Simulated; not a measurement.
# hypothetical Co3SiB: parallel and opposed starts

Does hypothetical Co3SiB prefer parallel or opposed moments?

Calculated with an electronic-structure code; PBEsol; plane-wave spin-polarised DFT, collinear, default PAW files, relaxation of atoms and cell.

### Step 1. Set-up

Symmetry: Pm-3m, No. 221, cubic system. Conventional cell: a = 3.578 Å, b = 3.578 Å, c = 3.578 Å, α = 90.00°, β = 90.00°, γ = 90.00°. Nearest to Co lie 2 B at 1.79 Å and 8 Co at 2.53 Å and 4 Si at 2.53 Å. Si has 12 Co at 2.53 Å nearest. B has 6 Co at 1.79 Å nearest. invented: Mn3GeC (Pm-3m) with Co for Mn, Si for Ge, B for C. Farther neighbours are not listed.

### Step 2. Coarse relaxation

Lattice and positions are set free, within the symmetry that the program keeps.

Contents of input.yaml:

```yaml
crystal:
  lattice:
    - [3.578322, 0.0, 0.0]
    - [0.0, 3.578322, 0.0]
    - [0.0, 0.0, 3.578322]
  atoms:
    - { symbol: Co, position: [0.5, 0.0, 0.5], spin: 2.0 }
    - { symbol: Co, position: [0.0, 0.5, 0.5], spin: 2.0 }
    - { symbol: Co, position: [0.5, 0.5, 0.0], spin: 2.0 }
    - { symbol: Si, position: [0.0, 0.0, 0.0] }
    - { symbol: B, position: [0.5, 0.5, 0.5] }
magnetization:
  spin_polarized: true
kpoints:
  mp_grid: { grid: [8, 8, 8] }
hamiltonian:
  xc: pbesol
scf:
  occupations: { method: fermi_dirac, width: 0.1 }
  lower_state_search: "off"
relax:
  adjacent_minimum: "off"
  f_tol: 0.05
  max_steps: 40
  cell: { stress_tol: 0.5 }
```

Started as:

```
$ dft run input.yaml --threads 2 --pin off --max-ram 5120MiB --backend cpu --events-out ev --progress --plain --runs-dir out
```

Numbers of over 12 decimals in the logs are rounded to 6 here.

What it wrote:

```text
Engine: dft, aarch64-unknown-linux-gnu
Pseudopotentials: kind: paw
Pseudopotential: Co, paw, valence charge 17, recommended cutoff 420 eV (normal), Co.paw
Pseudopotential: Si, paw, valence charge 4, recommended cutoff 420 eV (normal), Si.paw
Pseudopotential: B, paw, valence charge 3, recommended cutoff 420 eV (normal), B.paw
Functional definition: PBEsol
  exchange = pbesol_x
  correlation = pbesol_c
Crystal: 5 atoms, lattice volume = 45.818 Å³
Basis set: ecut = 420 eV, 895 PW (Γ), exchange–correlation on 48×48×48 points (8 copies of the dense FFT grid, shifted against one another)
Bands: 39, of which v1, the nominal top of the filled ones, is band 29 counted from 1 (28 counted from 0)
Symmetry: 48 space group operations
Space group: Pm-3m (ITA 221), of the structure as read, at distance tolerance 3.6e-5 Å
Magnetic group: BNS 221.92 (UNI 1594), of the structure as read, at distance tolerance 3.6e-5 Å
k-points: 35 of 512
Non-local potential: Co, projectors of the file, l = 0: 3, l = 1: 2, l = 2: 3, l = 3: 1
Non-local potential: Si, projectors of the file, l = 0: 2, l = 1: 2, l = 2: 2
Non-local potential: B, projectors of the file, l = 0: 2, l = 1: 2, l = 2: 1
PAW form: soft (Blöchl's): semilocal exchange-correlation on the pseudo side does not see the compensation charge
PAW frozen core: Co, regenerated for the run's functional, and the local potential with it (the file was generated under x = pbe(κ = 0.804, μ = 0.219515), c = pbe(β = 0.066725))
PAW frozen core: Si, regenerated for the run's functional, and the local potential with it (the file was generated under x = pbe(κ = 0.804, μ = 0.219515), c = pbe(β = 0.066725))
PAW frozen core: B, regenerated for the run's functional, and the local potential with it (the file was generated under x = pbe(κ = 0.804, μ = 0.219515), c = pbe(β = 0.066725))
PAW one-centre angular grid: Co, 590 points (default); XC on 64 Gauss nodes
PAW one-centre angular grid: Si, 110 points (default); XC on 64 Gauss nodes
PAW one-centre angular grid: B, 110 points (default); XC on 64 Gauss nodes
Initial density: superposition of atomic densities (chi_scale 0.1, normalization cell)
Starting moments: Σ|m| = 6 μB on 3 of 5 sites
Initial wavefunctions: pseudopotential atomic-orbital guess
Functional: x = pbesol(κ = 0.804, μ = 0.123457), c = pbesol(β = 0.046)
SCF iter   1: F=—  HF=-16055.437697 eV  |F-HF|=—  |Δ(HF+E_count)|=         —  Δρ=1.19e-1 (↑1.19e-1 ↓9.53e-2)  dr2=9.67e0  dr2_m=3.73e0  M=2.731 μB ∫|m|=3.205 μB  β_m=0.30  ethr=3.10e-3  ⟨swp⟩=5.9  Hψ=9979  notcnv=0
preconditioner: auto → Kerker (q_TF=auto, 2.838 Å⁻¹)  [metal: Δε(μ)=0.006 eV  Ē_g=9.541 eV  σ=0.100 eV  W_gap=0.01  n_scr=18 (ndim 8)  ℏωp=32.0 eV  f_vac=0.000  D(μ)=3.72/eV (n_scr^D=32)]
spin=Collinear: Kerker preconditioning applied to the charge; magnetization (m = ρ↑ − ρ↓) channel mixes plain (no charge-response kernel on spin).
SCF iter   2: F=—  HF=-16054.443063 eV  |F-HF|=—  |Δ(HF+E_count)|=   9.95e-1  Δρ=9.16e-2 (↑8.85e-2 ↓9.16e-2)  dr2=5.05e0  dr2_m=2.91e0  M=2.314 μB ∫|m|=2.835 μB  β_m=0.30  ethr=3.10e-3  ⟨swp⟩=2.2  Hψ=3794  notcnv=0  defer=133
SCF iter   3: F=—  HF=-16053.350078 eV  |F-HF|=—  |Δ(HF+E_count)|=    1.09e0  Δρ=7.19e-2 (↑6.83e-2 ↓7.19e-2)  dr2=4.87e-1  dr2_m=2.02e0  M=2.068 μB ∫|m|=2.600 μB  β_m=0.30  ethr=3.10e-3  ⟨swp⟩=3.0  Hψ=4759  notcnv=0  defer=133
SCF iter   4: F=—  HF=-16053.386064 eV  |F-HF|=—  |Δ(HF+E_count)|=   3.60e-2  Δρ=5.97e-2 (↑5.51e-2 ↓5.97e-2)  dr2=9.43e-2  dr2_m=1.36e0  M=1.897 μB ∫|m|=2.409 μB  β_m=0.30  ethr=8.40e-4  ⟨swp⟩=2.4  Hψ=3822  notcnv=0  defer=158
SCF iter   5: F=—  HF=-16053.433314 eV  |F-HF|=—  |Δ(HF+E_count)|=   4.72e-2  Δρ=4.88e-2 (↑4.88e-2 ↓4.50e-2)  dr2=5.87e-3  dr2_m=9.22e-1  M=1.763 μB ∫|m|=2.250 μB  β_m=0.30  ethr=1.63e-4  ⟨swp⟩=2.0  Hψ=4313  notcnv=0  defer=158
[...]
relax step   1: F+E_penalty+E_count = -16053.73744968 eV  Δ(F+E_penalty+E_count) = +0.000e0 eV  max|allowed force component| = 8.757e-28 eV/Å  Δτ_max = 0.0000 Å  P = +25.113 GPa  Ω = 45.818 Å³  (19 SCF iters, dr2 threshold 1.00e-7 eV, accepted)
[...]
relax step   2: F+E_penalty+E_count = -16053.94236300 eV  Δ(F+E_penalty+E_count) = -2.049e-1 eV  max|allowed force component| = 1.430e-29 eV/Å  Δτ_max = 0.0000 Å  P = +12.982 GPa  Ω = 47.581 Å³  energy of the carried Pulay correction = -2.551e-3 eV  (11 SCF iters, dr2 threshold 5.00e-7 eV, accepted)
[...]
relax step   4: F+E_penalty+E_count = -16054.02959234 eV  Δ(F+E_penalty+E_count) = -8.686e-4 eV  max|allowed force component| = 1.395e-29 eV/Å  Δτ_max = 0.0000 Å  P = +0.094 GPa  Ω = 49.883 Å³  energy of the carried Pulay correction = -5.743e-3 eV  (10 SCF iters, dr2 threshold 5.00e-7 eV, accepted)
[...]
relax step   6: F+E_penalty+E_count = -16054.04030753 eV  Δ(F+E_penalty+E_count) = -6.082e-5 eV  max|allowed force component| = 1.540e-28 eV/Å  Δτ_max = 0.0000 Å  P = +0.027 GPa  Ω = 49.995 Å³  energy of the carried Pulay correction = -1.434e-4 eV  (9 SCF iters, dr2 threshold 5.00e-7 eV, accepted)
[...]
relax step   7: F+E_penalty+E_count = -16054.04039847 eV  Δ(F+E_penalty+E_count) = -9.095e-5 eV  max|allowed force component| = 1.189e-28 eV/Å  Δτ_max = 0.0000 Å  P = +0.028 GPa  Ω = 49.995 Å³  stress off target by 2.79e-2 GPa  SCF on the basis re-selected at this cell (its energy is not comparable with the rows above)  (5 SCF iters)
basis re-selected at this cell: Δ(F+E_penalty+E_count) = -9.095e-5 eV, ΔP = +0.001 GPa vs the last step (what re-selecting the basis moved, of the pressure what is left beyond the Pulay correction that the steps carried, after the strain that the cell walked since its last selection, with what the two solves' SCF thresholds leave and, on support functions, any second-order correction that the steps lacked; it is no m [...]
SCF converged after 5 iterations
Magnetization: -0.0000 μB (29.0000 up, 29.0000 down)
Absolute magnetization: 0.0000 μB (∫|ρ↑−ρ↓|, with the PAW one-centre terms)
Spin contamination: 0.0000 ħ² per cell (⟨S²⟩ above its minimum at these occupations)
Per-site moments (μB) at R_I (Å): [(-8.421179799154224e-6, 0.759807), (-8.421179798520908e-6, 0.759807), (-8.42117979869055e-6, 0.759807), (7.022288308087794e-7, 1.074529), (9.199474352497791e-7, 0.759807)]
Free energy (F): -16054.040398 eV
Harris-Foulkes:  -16054.040398 eV  (|F-HF|=8.00e-11)
Internal energy: -16053.931432 eV  (E = F + TS)
E sigma→0 (E₀):  -16053.985915 eV
Entropy (-TS):   -0.108967 eV (-21.793 meV/atom)
Fermi energy:    16.803813 eV
--- Per-component energies (eV) ---
  E_band       = -761.030420
  E_kinetic    = 1466.251497
  E_local      = -10264.317635  (includes V_loc(G=0)·N_el)
  E_nonlocal   = 1412.657126
  E_hartree    = 4404.291576
  E_xc         = -564.490566
  E_vxc        = -704.651149  (∫ρ·V_xc dr)
  E_paw        = -5029.007354  (= ΣΔE_a)
  E_vpaw       = -1479.551943  (= ΣTr[D̂ρ^β])
  E_aug_tail   = 0.000135  (compensation charges beyond the density's cutoff)
  E_ewald      = -7479.927741
  E_core_change = 0.611529  (= ΣΔE_core)
  E_smearing   = -0.108967  (= −TS)
  E_closure    = 0.000000  (closes the sum)
  Σ components = -16054.040398   (vs F -16054.040398, Δ=0.00e0)
--- Forces (eV/Å), atoms counted from 1 ---
  atom   1  Co    -0.00000000    -0.00000000     0.00000000
  atom   2  Co    -0.00000000    -0.00000000    -0.00000000
  atom   3  Co     0.00000000     0.00000000    -0.00000000
  atom   4  Si     0.00000000    -0.00000000    -0.00000000
  atom   5  B     -0.00000000    -0.00000000     0.00000000
  max |Σ_I F_I| component: 1.09e-28 eV/Å
--- Stress (GPa, compression-positive) ---
        0.027910       0.000000       0.000000
        0.000000       0.027910      -0.000000
        0.000000      -0.000000       0.027910
  P = ⅓ Tr σ = 0.0279 GPa (0.279 kbar)
--- Relaxed structure (5 steps of the walk, 5 accepted, 2 SCFs on fresh bases) ---
  F+E_penalty+E_count = -16054.04039847 eV   max|allowed force component| = 1.189e-28 eV/Å   (the final SCF, on the basis selected at the relaxed cell)
  cell:  # Å, volume = 49.9951 Å³
    - [3.683912, 0, 0]
    - [0, 3.683912, 0]
    - [0, 0, 3.683912]
  atoms:
    - { symbol: Co, position: [0.500000, 0, 0.500000] }
    - { symbol: Co, position: [0, 0.500000, 0.500000] }
    - { symbol: Co, position: [0.500000, 0.500000, 0] }
    - { symbol: Si, position: [0, 0, 0] }
    - { symbol: B, position: [0.500000, 0.500000, 0.500000] }
```

Wall time 34 s (2 threads of Arm Neoverse V1, shared host); peak memory 0.4 GiB.

Step by step:

| step | energy less that of the first step (eV) | largest force component (eV/Å) | pressure (GPa) | volume (Å³) |
| --- | --- | --- | --- | --- |
| 1 | 0.0000 | 0.0000 | 25.11 | 45.82 |
| 2 | -0.2049 | 0.0000 | 12.98 | 47.58 |
| 3 | -0.2913 | 0.0000 | 1.41 | 49.62 |
| 4 | -0.2921 | 0.0000 | 0.09 | 49.88 |
| 5* | -0.3028 | 0.0000 | 0.56 | 49.88 |
| 6 | -0.3029 | 0.0000 | 0.03 | 50.00 |
| 7* | -0.3029 | 0.0000 | 0.03 | 50.00 |

Relaxation steps marked * repeat the geometry before them on a plane-wave basis chosen anew for their cell, so energy and pressure can jump there.

The run keeps the 48 symmetry operations that it works with, so distortions that break them were not tested.

| conventional cell, symmetrised | before | after | change |
| --- | --- | --- | --- |
| a (Å) | 3.578 | 3.684 | +3.0 % |
| b (Å) | 3.578 | 3.684 | +3.0 % |
| c (Å) | 3.578 | 3.684 | +3.0 % |
| volume (Å³/atom) | 9.16 | 10.00 | +9.1 % |

The relaxed structure:

```xyz
5
Lattice="3.6839 0.0000 0.0000 0.0000 3.6839 0.0000 0.0000 0.0000 3.6839" Properties=species:S:1:pos:R:3 pbc="T T T"
Co    1.8420    0.0000    1.8420
Co    0.0000    1.8420    1.8420
Co    1.8420    1.8420    0.0000
Si    0.0000    0.0000    0.0000
B     1.8420    1.8420    1.8420
```

The relaxation ends with a pressure of 0.03 GPa.

### Step 3. Relaxing the structure

This relaxation starts from the cell in which the run before ended, with a plane-wave basis chosen for that cell.

input.yaml, the sections that differ from step 2:

```yaml
crystal:
  lattice:
    - [3.68391173, 0.0, 0.0]
    - [0.0, 3.68391173, 0.0]
    - [0.0, 0.0, 3.68391173]
  atoms:
    - { symbol: Co, position: [0.5, 0.0, 0.5], spin: 2.0 }
    - { symbol: Co, position: [0.0, 0.5, 0.5], spin: 2.0 }
    - { symbol: Co, position: [0.5, 0.5, 0.0], spin: 2.0 }
    - { symbol: Si, position: [0.0, 0.0, 0.0] }
    - { symbol: B, position: [0.5, 0.5, 0.5] }
kpoints:
  mp_grid: { grid: [10, 10, 10] }
relax:
  adjacent_minimum: "off"
  f_tol: 0.01
  max_steps: 60
  cell: {}
# magnetization, hamiltonian, scf: as in step 2
```

What it wrote:

```text
[...]
Crystal: 5 atoms, lattice volume = 49.995 Å³
Basis set: ecut = 420 eV, 949 PW (Γ), exchange–correlation on 50×50×50 points (8 copies of the dense FFT grid, shifted against one another)
Bands: 39, of which v1, the nominal top of the filled ones, is band 29 counted from 1 (28 counted from 0)
[... 1 set-up line left out ...]
[...]
k-points: 56 of 1000
[...]
Starting moments: Σ|m| = 6 μB on 3 of 5 sites
[...]
SCF iter   1: F=—  HF=-16055.675031 eV  |F-HF|=—  |Δ(HF+E_count)|=         —  Δρ=1.00e-1 (↑1.00e-1 ↓8.70e-2)  dr2=9.22e0  dr2_m=3.08e0  M=2.941 μB ∫|m|=3.431 μB  β_m=0.30  ethr=3.10e-3  ⟨swp⟩=5.8  Hψ=15590  notcnv=0
[...]
SCF iter  20: F=-16054.040218 eV  HF=-16054.040218 eV  |F-HF|=1.16e-10  |Δ(HF+E_count)|=  5.46e-11  Δρ=3.25e-7 (↑3.15e-7 ↓3.25e-7)  dr2=1.42e-10  dr2_m=4.31e-12  M=-0.000 μB ∫|m|=0.000 μB  ethr=4.73e-12  ⟨swp⟩=1.0  Hψ=9275  notcnv=0
[...]
SCF 1 converged in 20 iterations: F = -16054.040218 eV  dr2 = 1.42e-10
[...]
relax step   1: F+E_penalty+E_count = -16054.04021781 eV  Δ(F+E_penalty+E_count) = +0.000e0 eV  max|allowed force component| = 3.967e-28 eV/Å  Δτ_max = 0.0000 Å  P = +0.032 GPa  Ω = 49.995 Å³  (20 SCF iters, dr2 threshold 1.00e-7 eV, accepted)
[...]
SCF 2 converged in 4 iterations: F = -16054.040218 eV  dr2 = 2.68e-11
[...]
relax step   2: F+E_penalty+E_count = -16054.04021781 eV  Δ(F+E_penalty+E_count) = -8.913e-11 eV  max|allowed force component| = 3.878e-28 eV/Å  Δτ_max = 0.0000 Å  P = +0.032 GPa  Ω = 49.995 Å³  stress off target by 3.16e-2 GPa  SCF on the basis re-selected at this cell (its energy is not comparable with the rows above)  (4 SCF iters)
[...]
SCF converged after 4 iterations
Magnetization: 0.0000 μB (29.0000 up, 29.0000 down)
Absolute magnetization: 0.0000 μB (∫|ρ↑−ρ↓|, with the PAW one-centre terms)
[...]
Per-site moments (μB) at R_I (Å): [(1.1886108146987016e-7, 0.759807), (1.1886108160966479e-7, 0.759807), (1.1886108137080674e-7, 0.759807), (-2.6485125045895297e-7, 1.074529), (-1.5084709598025986e-8, 0.759807)]
Free energy (F): -16054.040218 eV
[...]
Internal energy: -16053.930810 eV  (E = F + TS)
E sigma→0 (E₀):  -16053.985514 eV
Entropy (-TS):   -0.109407 eV (-21.881 meV/atom)
Fermi energy:    16.803881 eV
[...]
--- Stress (GPa, compression-positive) ---
        0.031578       0.000000       0.000000
        0.000000       0.031578       0.000000
        0.000000       0.000000       0.031578
  P = ⅓ Tr σ = 0.0316 GPa (0.316 kbar)
--- Relaxed structure (1 steps of the walk, 1 accepted, 1 SCFs on fresh bases) ---
[...]
cell:  # Å, volume = 49.9951 Å³
    - [3.68391173, 0.0, 0.0]
    - [0.0, 3.68391173, 0.0]
    - [0.0, 0.0, 3.68391173]
  atoms:
    - { symbol: Co, position: [0.500000, 0.0, 0.500000] }
    - { symbol: Co, position: [0.0, 0.500000, 0.500000] }
    - { symbol: Co, position: [0.500000, 0.500000, 0.0] }
    - { symbol: Si, position: [0.0, 0.0, 0.0] }
    - { symbol: B, position: [0.500000, 0.500000, 0.500000] }
```

The job ended after 19 s (2 threads; peak memory 0.45 GiB).

Little changed from the start: no atom moved by 0.005 Å and no cell edge by 0.1 %.

### Step 4. Order 1, typed as ferro +++

The first start has every moment pointing the same way.

Changes to input.yaml since step 3:

```diff
@@ -19,7 +19,6 @@
   occupations: { method: fermi_dirac, width: 0.1 }
-  lower_state_search: "off"
-relax:
-  adjacent_minimum: "off"
-  f_tol: 0.01
-  max_steps: 60
-  cell: {}
+checkpoint:
+  write: ground.run
+  compress: false
+  write_wavefunctions: false
+  write_every: 100000
```

What it wrote:

```text
[...]
Crystal: 5 atoms, lattice volume = 49.995 Å³
Basis set: ecut = 420 eV, 949 PW (Γ)
Bands: 39, of which v1, the nominal top of the filled ones, is band 29 counted from 1 (28 counted from 0)
[... 1 set-up line left out ...]
[...]
k-points: 56 of 1000
[...]
Starting moments: Σ|m| = 6 μB on 3 of 5 sites
[...]
SCF iter   1: F=—  HF=-16054.586109 eV  |F-HF|=—  |Δ(HF+E_count)|=         —  Δρ=1.85e-1 (↑1.85e-1 ↓6.88e-2)  dr2=1.46e1  dr2_m=5.35e0  M=2.533 μB ∫|m|=2.936 μB  β_m=0.30  ethr=3.10e-3  ⟨swp⟩=5.8  Hψ=15656  notcnv=0
[...]
SCF iter  14: F=-16054.040275 eV  HF=-16054.040275 eV  |F-HF|=9.09e-12  |Δ(HF+E_count)|=  1.87e-10  Δρ=1.28e-7 (↑1.14e-7 ↓1.28e-7)  dr2=1.40e-11  dr2_m=1.66e-13  M=0.000 μB ∫|m|=0.000 μB  ethr=1.93e-12  ⟨swp⟩=1.0  Hψ=10601  notcnv=0
SCF 1 converged in 14 iterations: F = -16054.040275 eV  dr2 = 1.40e-11
[...]
SCF converged after 14 iterations
Magnetization: 0.0000 μB (29.0000 up, 29.0000 down)
Absolute magnetization: 0.0000 μB (∫|ρ↑−ρ↓|, with the PAW one-centre terms)
[...]
Per-site moments (μB) at R_I (Å): [(5.76908970808802e-7, 0.759807), (5.769089710337032e-7, 0.759807), (5.7690897113022e-7, 0.759807), (2.0076344187569164e-8, 1.074529), (-6.825325656920231e-8, 0.759807)]
Free energy (F): -16054.040275 eV
[...]
Internal energy: -16053.930868 eV  (E = F + TS)
E sigma→0 (E₀):  -16053.985571 eV
Entropy (-TS):   -0.109407 eV (-21.881 meV/atom)
Fermi energy:    16.803895 eV
[...]
```

Wall time 12 s (2 threads); peak memory 0.48 GiB; 23 s of CPU time.

Reading the cycles: dr2 is the Hartree energy of the density residual (eV), the measure of convergence; HF is the Harris–Foulkes estimate of the energy, which meets the free energy F at convergence.

The site moment vanishes on all atoms.

The run ends non-magnetic by the rule used here (no moment over 0.15 μB; the largest is 0.000).

### Step 5. Run 2 (antiferro q=(0,1/2,1/2) +−+−+−)

Wavevectors q are in fractions of the reciprocal vectors of the first cell as typed.

Opposed moments come next; the k mesh has the same density, so that energies compare.

The cell is doubled to 10 atoms to hold this order.

input.yaml, the sections that differ from step 4:

```yaml
crystal:
  lattice:
    - [3.68391173, 0.0, 0.0]
    - [0.0, 7.36782346, 0.0]
    - [0.0, 3.68391173, 3.68391173]
  atoms:
    - { symbol: Co, position: [0.5, 0.75, 0.5], spin: 2.0 }
    - { symbol: Co, position: [0.5, 0.25, 0.5], spin: -2.0 }
    - { symbol: Co, position: [0.0, 0.0, 0.5], spin: 2.0 }
    - { symbol: Co, position: [0.0, 0.5, 0.5], spin: -2.0 }
    - { symbol: Co, position: [0.5, 0.25, 0.0], spin: 2.0 }
    - { symbol: Co, position: [0.5, 0.75, 0.0], spin: -2.0 }
    - { symbol: Si, position: [0.0, 0.0, 0.0] }
    - { symbol: Si, position: [0.0, 0.5, 0.0] }
    - { symbol: B, position: [0.5, 0.0, 0.5] }
    - { symbol: B, position: [0.5, 0.5, 0.5] }
kpoints:
  mp_grid: { grid: [10, 5, 10] }
# magnetization, hamiltonian, scf, checkpoint: as in step 4
```

What it wrote:

```text
[...]
Crystal: 10 atoms, lattice volume = 99.990 Å³
Basis set: ecut = 420 eV, 1941 PW (Γ)
Bands: 77, of which v1, the nominal top of the filled ones, is band 58 counted from 1 (57 counted from 0)
Symmetry: 4 space group operations
[...]
k-points: 108 of 500 (time reversal used)
[...]
Starting moments: Σ|m| = 12 μB on 6 of 10 sites
Starting magnetic order: antiferromagnet; a translation exchanges its spin sublattices: spin-degenerate at every k-point
[...]
SCF iter   1: F=—  HF=-32109.254326 eV  |F-HF|=—  |Δ(HF+E_count)|=         —  Δρ=1.54e-1 (↑1.54e-1 ↓1.54e-1)  dr2=2.87e1  dr2_m=1.48e1  M=0.000 μB ∫|m|=4.882 μB  β_m=0.30  ethr=3.10e-3  ⟨swp⟩=5.7  Hψ=28547  notcnv=0  defer=96
[...]
SCF iter  16: F=-32108.080483 eV  HF=-32108.080483 eV  |F-HF|=5.24e-10  |Δ(HF+E_count)|=  5.82e-11  Δρ=4.32e-7 (↑4.32e-7 ↓4.32e-7)  dr2=6.20e-10  dr2_m=9.97e-13  M=0.000 μB ∫|m|=0.000 μB  ethr=2.09e-12  ⟨swp⟩=1.0  Hψ=18858  notcnv=0
SCF 1 converged in 16 iterations: F = -32108.080483 eV  dr2 = 6.20e-10
[...]
SCF converged after 16 iterations
Magnetization: 0.0000 μB (58.0000 up, 58.0000 down)
Absolute magnetization: 0.0000 μB (∫|ρ↑−ρ↓|, with the PAW one-centre terms)
[...]
Per-site moments (μB) at R_I (Å): [(1.061789088666319e-6, 0.759807), (-1.0617890886663193e-6, 0.759807), (-4.230844391705606e-7, 0.759807), (4.230844391705605e-7, 0.759807), (1.0617890896813235e-6, 0.759807), (-1.0617890896813235e-6, 0.759807), (6.595253546042733e-10, 1.074529), (-6.595253546042721e-10, 1.074529), (1.3069679667393382e-8, 0.759807), (-1.306967966739333e-8, 0.759807)]
Free energy (F): -32108.080483 eV
[...]
Internal energy: -32107.861669 eV  (E = F + TS)
E sigma→0 (E₀):  -32107.971076 eV
Entropy (-TS):   -0.218814 eV (-21.881 meV/atom)
Fermi energy:    16.803883 eV
[...]
--- Band table (eV; the first three rows and the last of 216) ---
  k-point 0 ↑: bands = [... 54 lower, 16.1128, 16.1246, 16.7101, 16.7101, 16.7101, 16.8933, 17.1601, 17.1601, ... 15 higher]
  k-point 1 ↑: bands = [... 54 lower, 16.0784, 16.0966, 16.7102, 16.7845, 16.7845, 16.8448, 17.1970, 17.2365, ... 15 higher]
  k-point 2 ↑: bands = [... 54 lower, 16.0094, 16.0231, 16.7024, 16.7105, 17.0885, 17.0885, 17.3655, 17.4908, ... 15 higher]
  k-point 107 ↓: bands = [... 54 lower, 16.0484, 16.0484, 16.4756, 16.4756, 17.1441, 17.1441, 17.5032, 17.5032, ... 15 higher]
```

The job ended after 5.6 min (2 threads; peak memory 1.6 GiB).

The site moment vanishes on all atoms.

The run ends non-magnetic by the rule used here (no moment over 0.15 μB; the largest is 0.000).

### Step 6. Summary of results

```
lowest state found        : non-magnetic
starts that kept a moment : 0 of 2
```

None of the 2 starts keeps a moment, so these runs find no magnetism at this level; orders in larger cells may still exist. The runs' energies spread over 0.0066 meV an atom. Over both relaxations the volume changed by +9.1 %. The shortest Co–Co distance went from 2.53 to 2.60 Å.

To bear in mind: Only free energies at a smearing of 0.1 eV are compared; with states at the Fermi level the differences shift at zero width. Only the starts of this study were tried, which is no proof of the ground state: further patterns and wavevectors are not in the ranking. The compound is invented; its stability against other structures was not tested.

[Logs and program files are shortened in this print: banners, set-up blocks, solver, clock and traceback lines can be left out without a mark of their own.]

[Logs are printed without paths, hosts, clocks, repeated set-up lines and the standing remarks that a program may print on its own settings, such as how far it seeks lower states.]

[Hosts, paths, dates, database ids (printed as entryN), source tags and the programs' standing remarks are cut or masked in the printed files.]

[Where a cell is said to come from a database of computed structures, the database is the Materials Project.]
